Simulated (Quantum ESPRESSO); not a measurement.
# Monolayer GeSe, strain +2 %: surface electronic structure

Aim: the bands that angle-resolved photoemission would see on monolayer GeSe, strain +2 %, and the vacuum level.

Main program and level: Quantum ESPRESSO 7.5; DFT, PBEsol, plane waves, ultrasoft GBRV pseudopotentials, scalar-relativistic.

### 1. Set-up

The cell holds 4 atoms: 2 Ge and 2 Se. Cell: a = 3.896 Å, b = 4.468 Å, c = 17.784 Å, α = 90.0°, β = 90.0°, γ = 90.0°. It derives from GeSe. How the cell was made: sheets cut from a layered crystal; 1 sheet; biaxial strain (%): 2. Regions: L1, 2 atoms (1 Se and 1 Ge); L2, 2 atoms (1 Ge and 1 Se). Vacuum lies along c.

### 2. Relaxation

The cut or typed positions aren't at rest, and spectra shift with geometry, so the relaxation comes first. A dispersion term is on.

The input, relax.in:

```
&control
  calculation = 'relax'
  prefix = 'pes'
  outdir = './tmp'
  pseudo_dir = './pp'
  tprnfor = .true.
  nstep = 45
  forc_conv_thr = 0.00117
/
&system
  ibrav = 0
  nat = 4
  ntyp = 2
  ecutwfc = 40.0
  ecutrho = 200.0
  occupations = 'smearing'
  nbnd = 28
  smearing = 'fd'
  degauss = 0.00147
  vdw_corr = 'dft-d3'
  dftd3_version = 4
/
&electrons
  conv_thr = 2.4e-08
  mixing_beta = 0.3
  electron_maxstep = 120
  mixing_mode = 'local-TF'
/
&ions
/
ATOMIC_SPECIES
Ge 72.6300 ge_pbesol_v1.4.uspp.F.UPF
Se 78.9710 se_pbesol_v1.uspp.F.UPF
CELL_PARAMETERS angstrom
 3.896400000 0.000000000 0.000000000
 0.000000000 4.467600000 0.000000000
 0.000000000 0.000000000 17.783820000
ATOMIC_POSITIONS crystal
Ge 0.250000000 0.394000000 0.578268336
Se 0.750000000 0.003000000 0.561886591
Se 0.250000000 0.503000000 0.438113409
Ge 0.750000000 0.894000000 0.421731664
K_POINTS automatic
6 6 1 0 0 0
```

Run with:

```console
$ OMP_NUM_THREADS=1 mpirun -n 4 pw.x -nk 4 -in relax.in > relax.out
```

Log:

```text
Program PWSCF v.7.5 starts

     This program is part of the open-source Quantum ESPRESSO suite
     for quantum simulation of materials; please cite
         "P. Giannozzi et al., J. Phys.:Condens. Matter 21 395502 (2009);
         "P. Giannozzi et al., J. Phys.:Condens. Matter 29 465901 (2017);
         "P. Giannozzi et al., J. Chem. Phys. 152 154105 (2020);
          URL
     in publications or presentations arising from this work. More details at

     Parallel version (MPI & OpenMP), running on       4 processor cores
     Number of MPI processes:                 4
     Threads/MPI process:                     1

     MPI processes distributed on     1 nodes
     132925 MiB available memory on the printing compute node when the environment starts

     Current dimensions of program PWSCF are:
     Max number of different atomic species (ntypx) = 10
     Max number of k-points (npk) =  40000
     Max angular momentum in pseudopotentials (lmaxx) =  4
     Message from routine setup:
     using ibrav=0 with symmetry is DISCOURAGED, use correct ibrav instead

     K-points division:     npool     =       4
     Subspace diagonalization in iterative solution of the eigenvalue problem:
     a serial algorithm will be used

     G-vector sticks info
     --------------------
     sticks:   dense  smooth     PW     G-vecs:    dense   smooth      PW
     Sum         991     785    239                99757    71307   11523

     Using Slab Decomposition

     bravais-lattice index     =            0
     lattice parameter (alat)  =       7.3631  a.u.
     unit-cell volume          =    2089.1012 (a.u.)^3
     number of atoms/cell      =            4
     number of atomic types    =            2
     number of electrons       =        40.00
     number of Kohn-Sham states=           28
     kinetic-energy cutoff     =      40.0000  Ry
     charge density cutoff     =     200.0000  Ry
     scf convergence threshold =      2.4E-08
     mixing beta               =       0.3000
     number of iterations used =            8  local-TF  mixing
     energy convergence thresh.=      1.0E-04
     force convergence thresh. =      1.2E-03
     Exchange-correlation= SLA  PW   PSX  PSC
                           (   1   4  10   8   0   0   0)
     nstep                     =           45

     celldm(1)=   7.363129  celldm(2)=   0.000000  celldm(3)=   0.000000
     celldm(4)=   0.000000  celldm(5)=   0.000000  celldm(6)=   0.000000

     crystal axes: (cart. coord. in units of alat)
               a(1) = (   1.000000   0.000000   0.000000 )
               a(2) = (   0.000000   1.146597   0.000000 )
               a(3) = (   0.000000   0.000000   4.564167 )

     reciprocal axes: (cart. coord. in units 2 pi/alat)
               b(1) = (  1.000000  0.000000  0.000000 )
               b(2) = (  0.000000  0.872146  0.000000 )
               b(3) = (  0.000000  0.000000  0.219098 )

     PseudoPot. # 1 for Ge read from file:
     ./pp/ge_pbesol_v1.4.uspp.F.UPF
     Pseudo is Ultrasoft + core correction, Zval = 14.0
     Generated by new atomic code, or converted to UPF format
     Using radial grid of  873 points,  6 beta functions with:
                l(1) =   0
                l(2) =   0
                l(3) =   1
                l(4) =   1
                l(5) =   2
                l(6) =   2
     Q(r) pseudized with  8 coefficients,  rinner =    1.400   1.400   1.400
                                                       1.400   1.400

     PseudoPot. # 2 for Se read from file:
     ./pp/se_pbesol_v1.uspp.F.UPF
     Pseudo is Ultrasoft + core correction, Zval =  6.0
     Generated by new atomic code, or converted to UPF format
     Using radial grid of  877 points,  6 beta functions with:
                l(1) =   0
                l(2) =   0
                l(3) =   1
                l(4) =   1
                l(5) =   2
                l(6) =   2
     Q(r) pseudized with  8 coefficients,  rinner =    1.300   1.300   1.300
                                                       1.300   1.300

     atomic species   valence    mass     pseudopotential
     Ge               14.00    72.63000     Ge( 1.00)
     Se                6.00    78.97100     Se( 1.00)

      4 Sym. Ops. (no inversion) found ( 3 have fractional translation)

   Cartesian axes

     site n.     atom                  positions (alat units)
         1        Ge     tau(   1) = (   0.2500000   0.4517592   2.6393132  )
         2        Se     tau(   2) = (   0.7500000   0.0034398   2.5645442  )
         3        Se     tau(   3) = (   0.2500000   0.5767382   1.9996227  )
         4        Ge     tau(   4) = (   0.7500000   1.0250576   1.9248537  )

     --------------------------------------------
     DFT-D3 Dispersion Correction (3-body terms):
     --------------------------------------------
       Reference C6 values for interpolation:

         atom   Coordination number   C6
         Ge         0.000           727.09
         Ge         0.943           633.70
         Ge         1.945           573.31
         Ge         2.919           459.90
         Ge         3.897           360.58
         Se         0.000           427.35
         Se         0.990           427.57
         Se         1.981           421.05

       Values used:

         atom   Coordination number  R0_AB[au]  C6      C8
         Ge         2.935            3.649    459.38  42310.19
         Se         3.043            3.332    421.05  29958.36
         Se         3.043            3.332    421.05  29958.36
         Ge         2.935            3.649    459.38  42310.19

         Molecular C6 ( Ry / a.u.^6 ) =      7025.67

     number of k points=    16  Fermi-Dirac smearing, width (Ry)=  0.0015
                       cart. coord. in units 2pi/alat
        k(    1) = (   0.0000000   0.0000000   0.0000000), wk =   0.0555556
        k(    2) = (   0.0000000   0.1453577   0.0000000), wk =   0.1111111
        k(    3) = (   0.0000000   0.2907154   0.0000000), wk =   0.1111111
        k(    4) = (   0.0000000  -0.4360731   0.0000000), wk =   0.0555556
        k(    5) = (   0.1666667   0.0000000   0.0000000), wk =   0.1111111
        k(    6) = (   0.1666667   0.1453577   0.0000000), wk =   0.2222222
        k(    7) = (   0.1666667   0.2907154   0.0000000), wk =   0.2222222
        k(    8) = (   0.1666667  -0.4360731   0.0000000), wk =   0.1111111
        k(    9) = (   0.3333333   0.0000000   0.0000000), wk =   0.1111111
        k(   10) = (   0.3333333   0.1453577   0.0000000), wk =   0.2222222
        k(   11) = (   0.3333333   0.2907154   0.0000000), wk =   0.2222222
[...]
CASE: energy            _new < energy            _old

     new trust radius        =       0.0719262743 bohr
     new conv_thr            =       0.0000000014 Ry

ATOMIC_POSITIONS (crystal)
Ge               0.2500000000        0.3904792249        0.5693272158
Se               0.7500000000        0.0065207751        0.5681418994
Se               0.2500000000        0.5065207751        0.4318581006
Ge               0.7500000000        0.8904792249        0.4306727842

     XML data file
     NEW-OLD atomic charge density approx. for the potential

[...]
per-process dynamical memory:    92.9 Mb

     Self-consistent Calculation

[...]
End of self-consistent calculation

[...]
k = 0.0000-0.4361 0.0000 (  8928 PWs)   bands (ev):

[...]
k = 0.1667 0.1454 0.0000 (  8945 PWs)   bands (ev):

[...]
k = 0.1667 0.2907 0.0000 (  8922 PWs)   bands (ev):

[...]
k = 0.1667-0.4361 0.0000 (  8886 PWs)   bands (ev):

[...]
k = 0.3333 0.0000 0.0000 (  8919 PWs)   bands (ev):

[...]
k = 0.3333 0.1454 0.0000 (  8947 PWs)   bands (ev):

[...]
k = 0.3333 0.2907 0.0000 (  8920 PWs)   bands (ev):

[...]
k = 0.3333-0.4361 0.0000 (  8854 PWs)   bands (ev):

[...]
4.3736   4.3736   4.7203   4.7203

          k =-0.5000 0.0000 0.0000 (  8910 PWs)   bands (ev):

[...]
2.1323   2.1323   5.2696   5.2696

          k =-0.5000 0.1454 0.0000 (  8882 PWs)   bands (ev):

[...]
2.4312   2.4312   5.1257   5.1257

          k =-0.5000 0.2907 0.0000 (  8920 PWs)   bands (ev):

[...]
4.2848   4.2848   4.7273   4.7273

          k =-0.5000-0.4361 0.0000 (  8864 PWs)   bands (ev):

[...]
4.5184   4.5184   5.3824   5.3824

     the Fermi energy is    -0.3094 ev

!    total energy              =    -513.08197579 Ry
[...]
smearing contrib. (-TS)   =      -0.00000000 Ry
     internal energy E=F+TS    =    -513.08197579 Ry

     The total energy is F=E-TS. E is the sum of the following terms:
     one-electron contribution =   -1290.07833538 Ry
     hartree contribution      =     664.24032032 Ry
     xc contribution           =    -173.83573025 Ry
     ewald contribution        =     286.64456258 Ry
     DFT-D3 Dispersion         =      -0.05279306 Ry

     convergence has been achieved in   9 iterations

[...]
Forces acting on atoms (cartesian axes, Ry/au):

     atom    1 type  1   force =     0.00000000    0.00559400    0.00280176
     atom    2 type  2   force =     0.00000000   -0.00559400    0.00381957
     atom    3 type  2   force =     0.00000000   -0.00559400   -0.00381957
     atom    4 type  1   force =     0.00000000    0.00559400   -0.00280176

     Total force =     0.013040     Total SCF correction =     0.000135
     Energy error            =      6.9E-04 Ry
     Gradient error          =      5.6E-03 Ry/Bohr

     number of scf cycles    =  10
     number of bfgs steps    =   9

     energy             old  =    -513.0812844969 Ry
     energy             new  =    -513.0819757861 Ry

     CASE: energy            _new < energy            _old

     new trust radius        =       0.0826283097 bohr
     new conv_thr            =       0.0000000011 Ry

ATOMIC_POSITIONS (crystal)
Ge               0.2500000000        0.3928814874        0.5677791962
Se               0.7500000000        0.0041185126        0.5705253821
Se               0.2500000000        0.5041185126        0.4294746179
Ge               0.7500000000        0.8928814874        0.4322208038

     XML data file
     NEW-OLD atomic charge density approx. for the potential

[...]
per-process dynamical memory:    92.9 Mb

     Self-consistent Calculation

[...]
total energy              =    -513.08235412 Ry
     estimated scf accuracy    <       0.00014093 Ry

     iteration #  3     ecut=    40.00 Ry     beta= 0.30
     Davidson diagonalization with overlap
     ethr =  3.52E-07,  avg # of iterations =  1.4

     negative rho (up, down):  5.214E-04 0.000E+00

     total cpu time spent up to now is      384.1 secs

     total energy              =    -513.08236201 Ry
     estimated scf accuracy    <       0.00000227 Ry

     iteration #  4     ecut=    40.00 Ry     beta= 0.30
     Davidson diagonalization with overlap
     ethr =  5.67E-09,  avg # of iterations =  3.2

     negative rho (up, down):  4.351E-04 0.000E+00

     total cpu time spent up to now is      388.2 secs

     total energy              =    -513.08236228 Ry
     estimated scf accuracy    <       0.00000088 Ry

     iteration #  5     ecut=    40.00 Ry     beta= 0.30
     Davidson diagonalization with overlap
     ethr =  2.21E-09,  avg # of iterations =  2.0

     negative rho (up, down):  4.167E-04 0.000E+00

     total cpu time spent up to now is      391.9 secs

     total energy              =    -513.08236236 Ry
     estimated scf accuracy    <       0.00000011 Ry

     iteration #  6     ecut=    40.00 Ry     beta= 0.30
     Davidson diagonalization with overlap
     ethr =  2.69E-10,  avg # of iterations =  2.1

     negative rho (up, down):  3.994E-04 0.000E+00

     total cpu time spent up to now is      395.6 secs

     total energy              =    -513.08236239 Ry
     estimated scf accuracy    <       0.00000004 Ry

     iteration #  7     ecut=    40.00 Ry     beta= 0.30
     Davidson diagonalization with overlap
     ethr =  1.08E-10,  avg # of iterations =  2.4

     negative rho (up, down):  3.913E-04 0.000E+00

     total cpu time spent up to now is      399.3 secs

     total energy              =    -513.08236242 Ry
     estimated scf accuracy    <          9.8E-09 Ry

     iteration #  8     ecut=    40.00 Ry     beta= 0.30
     Davidson diagonalization with overlap
     ethr =  2.44E-11,  avg # of iterations =  2.9

     negative rho (up, down):  3.790E-04 0.000E+00

     total cpu time spent up to now is      403.3 secs

     total energy              =    -513.08236243 Ry
     estimated scf accuracy    <          5.9E-09 Ry

     iteration #  9     ecut=    40.00 Ry     beta= 0.30
     Davidson diagonalization with overlap
     ethr =  1.49E-11,  avg # of iterations =  2.0

     negative rho (up, down):  3.727E-04 0.000E+00

     total cpu time spent up to now is      406.9 secs

     total energy              =    -513.08236243 Ry
     estimated scf accuracy    <          1.3E-09 Ry

     iteration # 10     ecut=    40.00 Ry     beta= 0.30
     Davidson diagonalization with overlap
     ethr =  3.24E-12,  avg # of iterations =  2.9

     negative rho (up, down):  3.734E-04 0.000E+00

     total cpu time spent up to now is      410.3 secs

     End of self-consistent calculation

          k = 0.0000 0.0000 0.0000 (  8929 PWs)   bands (ev):

[...]
3.0180   3.6769   4.0392   4.1978

          k = 0.0000 0.1454 0.0000 (  8945 PWs)   bands (ev):

[...]
-25.6076 -25.6028 -15.2269 -13.9912  -9.0176  -7.5667  -5.0073  -4.2470
    -4.1196  -2.8484  -2.3425  -2.0342   0.6275   1.3235   1.4293   2.1866
     3.2145   3.5314   3.8639   3.8825

          k = 0.0000 0.2907 0.0000 (  8935 PWs)   bands (ev):

   -25.6495 -25.6480 -25.6462 -25.6457 -25.6253 -25.6214 -25.6135 -25.6114
   -25.6067 -25.6040 -14.9087 -14.1501  -9.3227  -8.4709  -4.5502  -3.7226
    -3.5174  -2.8974  -2.4234  -1.3382   0.2009   1.0856   1.3509   1.5276
     2.3869   2.9227   3.8551   4.4805

          k = 0.0000-0.4361 0.0000 (  8928 PWs)   bands (ev):

   -25.6475 -25.6475 -25.6473 -25.6473 -25.6230 -25.6230 -25.6124 -25.6124
   -25.6054 -25.6054 -14.4927 -14.4927  -9.1499  -9.1499  -3.8976  -3.8976
    -3.2245  -3.2245  -1.6754  -1.6754   0.4527   0.4527   1.5834   1.
```

It took 8.2 min on 4 MPI ranks of Intel Xeon at 2.70GHz, shared host; 32 min of CPU time.

The steps of the relaxation:

| step | energy less that of the first step (eV) | largest force (eV/Å) |
| --- | --- | --- |
| 1 | 0.0000 | 0.4409 |
| 2 | -0.0082 | 0.3772 |
| 3 | -0.0158 | 0.3055 |
| 4 | -0.0246 | 0.2101 |
| 5 | -0.0330 | 0.1717 |
| 6 | -0.0376 | 0.2323 |
| 7 | -0.0414 | 0.2521 |
| 8 | -0.0469 | 0.2541 |
| 9 | -0.0548 | 0.2331 |
| 10 | -0.0642 | 0.1742 |
| 11 | -0.0694 | 0.0963 |
| 12 | -0.0709 | 0.0645 |
| 13 | -0.0716 | 0.0344 |

The atoms that moved most (Å):

| atom | dx | dy | dz | length |
| --- | --- | --- | --- | --- |
| Ge4 | 0.000 | 0.002 | 0.169 | 0.169 |
| Ge1 | 0.000 | 0.002 | -0.169 | 0.169 |
| Se3 | 0.000 | -0.002 | -0.142 | 0.142 |
| Se2 | 0.000 | -0.002 | 0.142 | 0.142 |

The relaxed structure:

```cif
data_structure
_symmetry_space_group_name_H-M 'P 1'
_symmetry_Int_Tables_number 1
_cell_length_a 3.8964
_cell_length_b 4.4676
_cell_length_c 17.7838
_cell_angle_alpha 90.000
_cell_angle_beta 90.000
_cell_angle_gamma 90.000
_cell_volume 309.57
loop_
_atom_site_label
_atom_site_type_symbol
_atom_site_fract_x
_atom_site_fract_y
_atom_site_fract_z
_atom_site_occupancy
Ge1 Ge 0.25000 0.39444 0.56878 1
Se2 Se 0.75000 0.00256 0.56989 1
Se3 Se 0.25000 0.50256 0.43011 1
Ge4 Ge 0.75000 0.89444 0.43122 1
```

This step gave:

| Quantity | Value |
| --- | --- |
| free energy | -6980.8434 eV |
| Fermi energy | -0.3465 eV |
| gap on the k-mesh | 1.445 eV |

The relaxation ends 18 meV an atom lower, with a largest force of 0.034 eV/Å.

(Part 1 of 5 ends here.)

[Logs are printed without paths, hosts, clocks, repeated set-up lines and the standing remarks that a program may print on its own settings, such as how far it seeks lower states.]

[Hosts, paths, dates, database ids (printed as entryN), source tags and the programs' standing remarks are cut or masked in the printed files.]

[Maps of the electrostatic potential energy from the unnamed code leave out the sawtooth potential of an applied field or a dipole correction, so their vacuum need not be flat; work functions include it.]
